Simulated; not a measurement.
# The vacancy V_Ga in Al3GaN4 (Pm) at charge −1, part 2 of 3

Wanted: the geometry of V_Ga at charge −1 in Al3GaN4 (Pm), and the states that it brings. We take a cell of 96 host atoms with 1 Ga taken out.

Plane-wave PAW DFT, PBEsol and r2SCAN; relaxation and single points of a defect supercell at fixed charge in a uniform background.

So far: Set-up; Relaxing the atoms, PBEsol.

## Step 3: Levels and charges at this geometry

Level of this step: plane-wave PAW DFT, PBEsol; single point of a charged defect supercell on the structure relaxed with PBEsol.

Defect states can disperse in a cell of this size, so the energy is taken again at a 2×2×2 shifted mesh, on the relaxed structure. This run also reports how far each state near the gap is spread, and the spin density at the nuclei.

The sampling is now a 2×2×2 shifted mesh.

File qm1_M2.point/input.yaml:

```yaml
crystal:
  checkpoint: "../qm1_M2.relax.run"
  host: checkpoint
total_charge: -1
basis:
  ecutwfc: 420
  xc_grid: 2
hamiltonian:
  xc: pbesol
kpoints:
  mp_grid: { grid: [2, 2, 2], shift: [0.5, 0.5, 0.5] }
magnetization:
  spin_polarized: true
  initial_magnetization: 2
  spin_locking: { lock_magnetization: hard }
scf:
  occupations: { method: fermi_dirac, width: 0.01 }
  max_iter: 100
output:
  forces: true
  eigenvalues: true
  charged_corrections:
    epsilon: [4.99, 4.79, 4.8]
    static_epsilon: [9.98, 8.63, 8.67]
    defect_position: [0.74971, 0.666667, 0.333101]
  eigenstates: { localisation: true }
  populations: true
  efg: {}
  band_densities: [{ bands: [v1, v1] }, { bands: [c1, c1] }]
  write_density: true
  write_potential: true
  volumetric_format: npy
checkpoint:
  read: "../qm1_M2.relax.run"
  write: "../qm1_M2.point.run"
  compress: false
  write_wavefunctions: false
  write_every: 100000
```

Launch:

```sh
$ dft run input.yaml --threads 4 --pin off --max-ram 14131MiB --backend cpu --events-out ev --progress --plain --runs-dir out
```

Numbers of over 12 decimals in the logs are rounded to 6 here.

The program printed:

```text
[...]
crystal.checkpoint: the structure is that of <dir>, a `relax` run, at its step 5: its result, under pbesol at a charge of -1 e; 95 atoms read, 0 with a starting moment; crystal.structure_sha256 for this input is
[...]
Crystal: 95 atoms, lattice volume = 1026.364 Å³
Basis set: ecut = 420 eV, 20007 PW (Γ), exchange–correlation on 144×128×150 points (8 copies of the dense FFT grid, shifted against one another)
Bands: 342, of which v1, the nominal top of the filled ones, is band 246 counted from 1 (245 counted from 0)
Symmetry: 1 space group operations
[...]
k-points: 4 of 8 (time reversal used)
[...]
Stability of the state it starts from, as read at its close in the collinear treatment: not read negative (Ritz values of 1 − χ₀K, real part plus size of imaginary part, from 1.0 to 1.2, by its mixing steps under no symmetry); [...]
Starting moments: Σ|m| = 2 μB on 95 of 95 sites; this step starts from the density that it was given
[...]
iter 1 solved again at ethr=1.64e-6 eV; its pass at ethr=3.10e-3 eV (dr2=8.09e-3 eV) is discarded
[...]
SCF iter  10: F=-78329.214809 eV  HF=-78329.214809 eV  |F-HF|=3.06e-9  |Δ(HF+E_count)|=   6.71e-9  Δρ=4.45e-7 (↑3.30e-7 ↓4.45e-7)  dr2=5.44e-9  dr2_m=4.02e-10  M=2.000 μB ∫|m|=2.167 μB  ethr=2.56e-12  ⟨swp⟩=7.0  Hψ=12327  notcnv=0
SCF 1 converged in 10 iterations: F = -78329.214809 eV  dr2 = 5.44e-9
[...]
SCF converged after 10 iterations
[...]
Magnetization: 2.0000 μB (247.0000 up, 245.0000 down)
Absolute magnetization: 2.1714 μB (∫|ρ↑−ρ↓|, with the PAW one-centre terms)
[...]
Per-site moments (μB) at R_I (Å): [(1.8615010578885272e-5, 0.776256), (-0.000195884, 0.781484), (6.436242817152314e-5, 0.780912), [... 92 left out ...]
Free energy (F): -78329.214809 eV
[...]
Internal energy: -78329.213922 eV  (E = F + TS)
E sigma→0 (E₀):  -78329.214365 eV
Entropy (-TS):   -0.000887 eV (-0.009 meV/atom)
Fermi energy:    8.208475 (↑ 9.713519, ↓ 8.208475) eV
[...]
--- Forces (eV/Å), atoms counted from 1 ---
  atom   1  Al     0.00289108     0.00595951     0.00113325
  atom   2  Al    -0.00055715     0.00056271     0.00308523
  [... 31 atoms left out ...]
  atom  34  Al     0.03555235    -0.00221739    -0.00611252
  atom  35  Al    -0.00772912    -0.00228300    -0.00230312
  [... 16 atoms left out ...]
  atom  52  Ga    -0.00794583     0.02286734    -0.00295956
  [... 13 atoms left out ...]
  atom  66  Al    -0.00261670     0.01550619    -0.01143002
  [... 4 atoms left out ...]
  atom  71  N     -0.00503627     0.01680753    -0.00243831
  [... 10 atoms left out ...]
  atom  82  Al    -0.00766344    -0.01423644    -0.00283312
  atom  83  Al    -0.00757845    -0.00598530     0.00757177
  atom  84  N      0.00130463    -0.01681863     0.01284312
  [... 1 atom left out ...]
  atom  86  N      0.01580855     0.01678480    -0.01056531
  atom  87  N     -0.00167556     0.04184526     0.00110993
  [... 8 atoms left out ...]
  max |Σ_I F_I| component: 8.00e-5 eV/Å
--- PAW observables at the nuclei: V_zz in 10²¹ V/m², potentials from the cell's mean, atoms counted from 1 ---
  [... 66 lines on atoms farther from the defect left out ...]
  atom  34  Al V_zz =    -1.285300   η = 0.3043   by run symmetry: allowed
            electrostatic potential = -1231.765517 V   contact ρ = 10040.179223 e/Å³   contact ρ_s (e/Å³): all electrons -0.068064, valence -0.067555
  atom  35  Al V_zz =    -1.305846   η = 0.3484   by run symmetry: allowed
[...]
atom  52  Ga V_zz =    -4.942874   η = 0.2594   by run symmetry: allowed
[...]
atom  66  Al V_zz =    -1.345771   η = 0.9786   by run symmetry: allowed
[...]
atom  71  N  V_zz =    +3.596863   η = 0.7093   by run symmetry: allowed
[...]
atom  82  Al V_zz =    -1.358983   η = 0.9821   by run symmetry: allowed
[...]
atom  83  Al V_zz =    -1.463200   η = 0.8636   by run symmetry: allowed
[...]
atom  84  N  V_zz =    +4.517151   η = 0.0058   by run symmetry: allowed
[...]
atom  86  N  V_zz =    +3.425284   η = 0.7355   by run symmetry: allowed
[...]
atom  87  N  V_zz =    +3.982276   η = 0.1054   by run symmetry: allowed
[...]
F Makov-Payne    = n/a  (the rows are of the electrons' constant alone; dft place-levels tells what screens the charge)
[...]
--- Band table (eV; the first three rows and the last of 8) ---
[...]
[... further k-points left out ...]
--- Löwdin populations: 95 sites ---
  site symbol       q [e]    m [muB]
     0     Al      1.9205     0.0000
     1     Al      1.9191    -0.0029
  [... 31 atoms left out ...]
    33     Al      1.9240    -0.0053
    34     Al      1.9305    -0.0050
  [... 16 atoms left out ...]
    51     Ga     12.2863    -0.0124
  [... 13 atoms left out ...]
    65     Al      1.9167    -0.0086
  [... 4 atoms left out ...]
    70      N      5.7976     0.4274
  [... 10 atoms left out ...]
    81     Al      1.9165    -0.0086
    82     Al      1.9274    -0.0122
    83      N      5.8547     0.4707
  [... 1 atom left out ...]
    85      N      5.8043     0.4096
    86      N      5.8806     0.4137
  [... 8 atoms left out ...]
  spilling = 0.005731 (of n_electrons = 492.000000)
--- Band densities, each state counted as filled ---
  window                                       electrons  max residual (eV)  cut levels
  bands: [v1, v1]                    1.000000 + 1.000000             1.0e-6           0
  bands: [c1, c1]                    1.000000 + 1.000000             7.6e-5           0
```

It took 5.9 min on 4 threads of Arm Neoverse V2, shared host; peak memory 6.6 GiB; 23 min of CPU time.

In the SCF lines HF is the Harris–Foulkes energy and dr2 the Hartree energy of the density residual, in eV; the loop may stop once dr2 is under the threshold and the program's other checks hold. Hψ counts applications of the Hamiltonian.

Under PBEsol at a 2×2×2 shifted mesh the largest force component on this structure is 0.04 eV/Å.

From eigenstates.tsv, first k-point; energies on the run's zero. The participation number counts the atoms that a state is spread over, of 95; bands count from 0.

```csv
spin,band,energy (eV),occupation,participation,largest share on,share
down,239,7.027,1.00,50.8,N63,0.05
down,240,7.072,1.00,52.1,N23,0.05
down,241,7.206,1.00,54.8,N79,0.03
down,242,7.223,1.00,53.9,N86,0.05
down,243,7.423,1.00,12.8,N84,0.15
down,244,8.159,0.99,7.4,N86,0.24
down,245,8.257,0.01,4.4,N84,0.35
down,246,8.454,0.00,4.7,N71,0.34
down,247,11.740,0.00,81.7,N31,0.02
down,248,12.199,0.00,83.1,Al58,0.02
down,249,12.479,0.00,79.7,Ga76,0.02
up,241,7.047,1.00,45.9,N71,0.05
up,242,7.155,1.00,45.9,N7,0.04
up,243,7.171,1.00,54.7,N87,0.04
up,244,7.455,1.00,8.9,N84,0.25
up,245,7.527,1.00,6.3,N87,0.37
up,246,7.701,1.00,5.6,N71,0.31
up,247,11.721,0.00,82.2,N31,0.02
up,248,12.187,0.00,83.5,Al58,0.02
up,249,12.468,0.00,79.9,Ga76,0.02
up,250,12.598,0.00,89.5,Al27,0.02
up,251,12.715,0.00,77.8,Ga44,0.04
```

Under PBEsol at the first k-point of a 2×2×2 shifted mesh, the highest filled state is spin down, spread over 7 of 95 atoms, and the lowest empty one, 0.10 eV above it, is spin down, spread over 4 of 95 atoms.

Valence electrons by atom (Löwdin), nearest atoms first, with the excess over far atoms of the same element, which can also hold differences between inequivalent host sites (the log counts sites from 0):

```csv
atom,distance from the centre (Å),electrons,excess
N86,2.08,5.804,-0.133
N71,2.10,5.798,-0.139
N87,2.11,5.881,-0.056
N84,2.11,5.855,-0.082
Al82,3.07,1.916,-0.005
Al66,3.07,1.917,-0.005
Al83,3.08,1.927,0.006
Al35,3.08,1.931,0.009
```

The largest moments in the atoms' spheres: N84 0.31, N71 0.28, N87 0.27, N86 0.27, N55 0.08, N39 0.02 μB.

Isotropic hyperfine couplings from the contact spin densities (Fermi contact term with core polarisation, no dipolar part), the largest:

```csv
atom,isotope,distance from the centre (Å),contact spin density (e/Å³),A (MHz)
Ga68,69Ga,3.10,-0.444,-35.4
Ga52,69Ga,3.09,-0.430,-34.3
Al82,27Al,3.07,-0.0941,-8.1
Al66,27Al,3.07,-0.0939,-8.1
Al83,27Al,3.08,-0.0938,-8.1
N84,14N,2.11,0.318,7.6
Al65,27Al,3.12,-0.0845,-7.3
Al81,27Al,3.11,-0.0841,-7.3
Al73,27Al,3.13,-0.0808,-7.0
N87,14N,2.11,0.278,6.7
```

Spin density in the ac plane at fractional y = 0.667, through the centre, with atoms of Al and Ga and N within 0.45 Å of it.

Ten even steps from '0' (0.00 e/Å³) to '9' (0.52 e/Å³), each cell a mean:
```
0000000000000000000000000000
0000000000000000000000000000
0000000000000000000000000000
0000000000000000000000000000
0000000000000000000000000000
0000000000000000000000000000
0000000000000000000000000000
0000000000000000000000000000
0000000000000000000000000000
0000000000000000000000000000
0000000000000000000000000000
0000000000000000000000000000
0000000000000000000000000000
0000000000000000000000000000
0000000000000110110000000000
0000000000001475930000000000
0000000000000243720000000000
0000000000000000000000000000
0000000000000000000001220000
0000000000000000000002950000
0000000000000000000000362000
0000000000000000000000252000
0000000000000000000000010000
0000000000000000000000000000
```
Columns run along a (10.1 Å), rows up along c (10.8 Å). Atoms in or near the plane, at fractional coordinates: Al at (0.00, 0.17), Ga at (0.25, 0.33), N at (0.06, 0.33), N at (0.31, 0.16), Al at (0.00, 0.67), Ga at (0.25, 0.83), N at (0.05, 0.83), N at (0.31, 0.66), Al at (0.50, 0.17), N at (0.54, 0.33), N at (0.82, 0.15), Al at (0.50, 0.67), Ga at (0.75, 0.83), N at (0.56, 0.83) and more.

Electrostatic potential energy in the ac plane at fractional y = 0.667, through the centre, with atoms of Al and Ga and N within 0.45 Å of it. With pseudopotentials it is smooth inside the atoms' cores, unlike the true potential.

Ten even steps from '_' (-43 eV) to '@' (14 eV), each cell a mean:
```
@@@@@@@@@@@@@@@@@@@@@@@@@@@@@@@@@@@@@@@@@@@@@@@@@@@@@@@@
@@@@@@@@@@%%####%%@@@@@@@@@@@@@@@@@@@@%%####%%@@@@@@@@@@
##==++%%%%**++++++##%%@@@@@@##++++%%%%**++++++##%%@@@@@@
::____++##++++++++**%%@@@@%%--____++##++++++++**%%@@@@%%
==..::**##++++++++**%%@@@@%%==....**##++++++++**%%@@@@%%
######%%%%##******%%@@@@%%%%##**##%%%%##******%%@@@@%%%%
****##%%@@@@%%##++++%%%%##******##%%@@@@%%##++++%%%%##**
%%****%%@@@@%%==____==##**##%%****%%@@@@%%==____==##**##
##****%%@@@@@@++....++##****##****%%@@@@@@++....++##****
**##%%@@@@@@@@%%####%%%%##****##%%@@@@@@@@%%####%%%%##**
%%%%@@@@@@@@@@@@@@@@@@@@%%%%%%%%@@@@@@@@@@@@@@@@@@@@@@%%
@@@@@@@@@@@@@@@@@@@@@@@@@@@@@@@@@@@@@@@@@@@@@@@@@@@@@@@@
@@@@@@@@@@@@@@@@@@@@@@@@@@@@@@@@@@@@@@@@@@@@@@@@@@@@@@@@
@@@@@@@@@@%%%%##%%@@@@@@@@@@@@@@@@@@@@@@@@@@@@@@@@@@@@@@
##++++%%%%**++++++##%%@@@@%%**++##@@@@@@@@@@@@@@@@@@@@@@
--____==##++++++++**%%@@@@**..__::%%@@@@@@@@@@@@@@@@@@%%
++....**%%++++++++**%%@@@@##::__--%%@@@@@@@@@@@@@@@@@@@@
######%%%%##******%%@@@@%%%%####%%@@@@@@@@@@@@@@@@@@%%%%
****##%%@@@@%%##++++%%%%##******##@@@@@@@@@@%%%%%%%%****
%%****%%@@@@%%==____==##**##%%****%%@@@@@@**....++##**##
##**##%%@@@@@@++..__++%%****##****%%@@@@@@++____--##****
**##%%@@@@@@@@%%####%%%%##******%%@@@@@@@@%%++++##%%##**
%%%%@@@@@@@@@@@@@@@@@@@@%%%%%%%%@@@@@@@@@@@@@@@@@@@@@@%%
@@@@@@@@@@@@@@@@@@@@@@@@@@@@@@@@@@@@@@@@@@@@@@@@@@@@@@@@
```
Columns run along a (10.1 Å; values clipped at the 3rd and 97th percentile), rows up along c (10.8 Å). Atoms in or near the plane, at fractional coordinates: Al at (0.00, 0.17), Ga at (0.25, 0.33), N at (0.06, 0.33), N at (0.31, 0.16), Al at (0.00, 0.67), Ga at (0.25, 0.83), N at (0.05, 0.83), N at (0.31, 0.66), Al at (0.50, 0.17), N at (0.54, 0.33), N at (0.82, 0.15), Al at (0.50, 0.67), Ga at (0.75, 0.83), N at (0.56, 0.83) and more.

Valence density in the ac plane at fractional y = 0.667, through the centre, with atoms of Al and Ga and N within 0.45 Å of it. It is the smooth field of the valence electrons, not physical close to the nuclei.

Values in e/Å³, 13 rows by 16 columns, each cell a mean:
```
 0  0  0  0  0  0  0  0  0  0  0  0  0  0  0  0
 2  2  1  5  8  0  0  0  2  2  1  4  8  0  0  0
 2  2  1  6 10  1  0  0  2  2  1  5 10  1  0  0
 0  0  0  0  1  1  0  0  0  0  0  0  1  1  0  0
 0  0  0  0  2  3  1  0  0  0  0  0  2  3  1  0
 0  0  0  0  0  0  0  0  0  0  0  0  0  0  0  0
 0  0  0  0  0  0  0  0  0  0  0  0  0  0  0  0
 1  1  0  0  1  0  0  0  1  0  0  0  0  0  0  0
 2  3  1  8 18  1  0  1  3  2  0  0  0  0  0  0
 1  1  0  1  2  1  0  0  1  1  0  0  0  0  0  0
 0  0  0  0  2  3  1  0  0  0  0  0  2  2  1  0
 0  0  0  0  1  1  0  0  0  0  0  0  1  2  1  0
 0  0  0  0  0  0  0  0  0  0  0  0  0  0  0  0
```
Columns run along a (10.1 Å), rows up along c (10.8 Å). Atoms in or near the plane, at fractional coordinates: Al at (0.00, 0.17), Ga at (0.25, 0.33), N at (0.06, 0.33), N at (0.31, 0.16), Al at (0.00, 0.67), Ga at (0.25, 0.83), N at (0.05, 0.83), N at (0.31, 0.66), Al at (0.50, 0.17), N at (0.54, 0.33), N at (0.82, 0.15), Al at (0.50, 0.67), Ga at (0.75, 0.83), N at (0.56, 0.83) and more.

## Step 4: Single point, r2SCAN

r2SCAN on the same structure is run to see how far the result rests on the functional, though not on the errors that semilocal functionals share; the sampling changes too, to one point at (¼, ¼, ¼), so differences hold both changes. This run also reports how far each state near the gap is spread, and the spin density at the nuclei.

The sampling is now one point at (¼, ¼, ¼).

qm1_M2.r2scan/input.yaml, as its differences from qm1_M2.point/input.yaml of step 3:

```diff
@@ -5,8 +5,8 @@
 basis:
-  ecutwfc: 420
+  ecutwfc: 500
   xc_grid: 2
 hamiltonian:
-  xc: pbesol
+  xc: r2scan
 kpoints:
-  mp_grid: { grid: [2, 2, 2], shift: [0.5, 0.5, 0.5] }
+  mp_grid: { grid: [1, 1, 1], shift: [0.25, 0.25, 0.25] }
 magnetization:
@@ -33,4 +33,3 @@
 checkpoint:
-  read: "../qm1_M2.relax.run"
-  write: "../qm1_M2.point.run"
+  write: "../qm1_M2.r2scan.run"
   compress: false
```

The program printed:

```text
[...]
Warning: This run holds its total moment fixed (magnetization.spin_locking.lock_magnetization: hard) and mixes its density by anderson or broyden (scf.mixing.algorithm, typed or taken by auto). [...]
[...]
Crystal: 95 atoms, lattice volume = 1026.364 Å³
Basis set: ecut = 500 eV, 25977 PW (Γ), exchange–correlation on 150×144×160 points (8 copies of the dense FFT grid, shifted against one another)
Bands: 342, of which v1, the nominal top of the filled ones, is band 246 counted from 1 (245 counted from 0)
Symmetry: 1 space group operations
[...]
k-points: 1
[...]
Starting moments: Σ|m| = 2 μB on 4 of 95 sites
[...]
--- Band table (eV) ---
[...]
--- Löwdin populations: 95 sites ---
  site symbol       q [e]    m [muB]
     0     Al      1.8471    -0.0000
     1     Al      1.8452    -0.0035
  [... 31 atoms left out ...]
    33     Al      1.8502    -0.0087
    34     Al      1.8551    -0.0083
  [... 16 atoms left out ...]
    51     Ga     12.2077    -0.0184
  [... 13 atoms left out ...]
    65     Al      1.8412    -0.0134
  [... 4 atoms left out ...]
    70      N      5.8508     0.4702
  [... 10 atoms left out ...]
    81     Al      1.8411    -0.0144
    82     Al      1.8522    -0.0192
    83      N      5.8922     0.5458
  [... 1 atom left out ...]
    85      N      5.8732     0.4128
    86      N      5.9435     0.4296
  [... 8 atoms left out ...]
  spilling = 0.006205 (of n_electrons = 492.000000)
--- Band densities, each state counted as filled ---
  window                                       electrons  max residual (eV)  cut levels
  bands: [v1, v1]                    1.000000 + 1.000000             4.4e-6           0
  bands: [c1, c1]                    1.000000 + 1.000000             2.4e-4           0
[key lines of the parts left out:]
SCF converged after 21 iterations
Magnetization: 2.0000 μB (247.0000 up, 245.0000 down)
Free energy (F): -79735.498406 eV
Fermi energy:    8.426292 (↑ 9.828146, ↓ 8.426292) eV
```

The job ended after 3.4 min (4 threads; peak memory 4.6 GiB; 13 min of CPU time).

Under r2SCAN at one point at (¼, ¼, ¼) the largest force component on this structure is 0.13 eV/Å, so it isn't at rest in these settings.

Under r2SCAN at one point at (¼, ¼, ¼), the highest filled state is spin down, spread over 7 of 95 atoms, and the lowest empty one, 0.14 eV above it, is spin down, spread over 4 of 95 atoms.

The largest moments in the atoms' spheres: N84 0.37, N71 0.32, N87 0.29, N86 0.28, N55 0.08, N39 0.02 μB.

(Part 2 of 3 ends here.)

[Logs are printed without paths, hosts, clocks, repeated set-up lines and the standing remarks that a program may print on its own settings, such as how far it seeks lower states.]

[Hosts, paths, dates, database ids (printed as entryN), source tags and the programs' standing remarks are cut or masked in the printed files.]

[A defect's name tells the site on which it was built; relaxed atoms can leave that site.]

[For some hosts the program warned that the k-mesh of the response run may be too coarse for force constants and the static dielectric constant; such warnings are not shown here.]
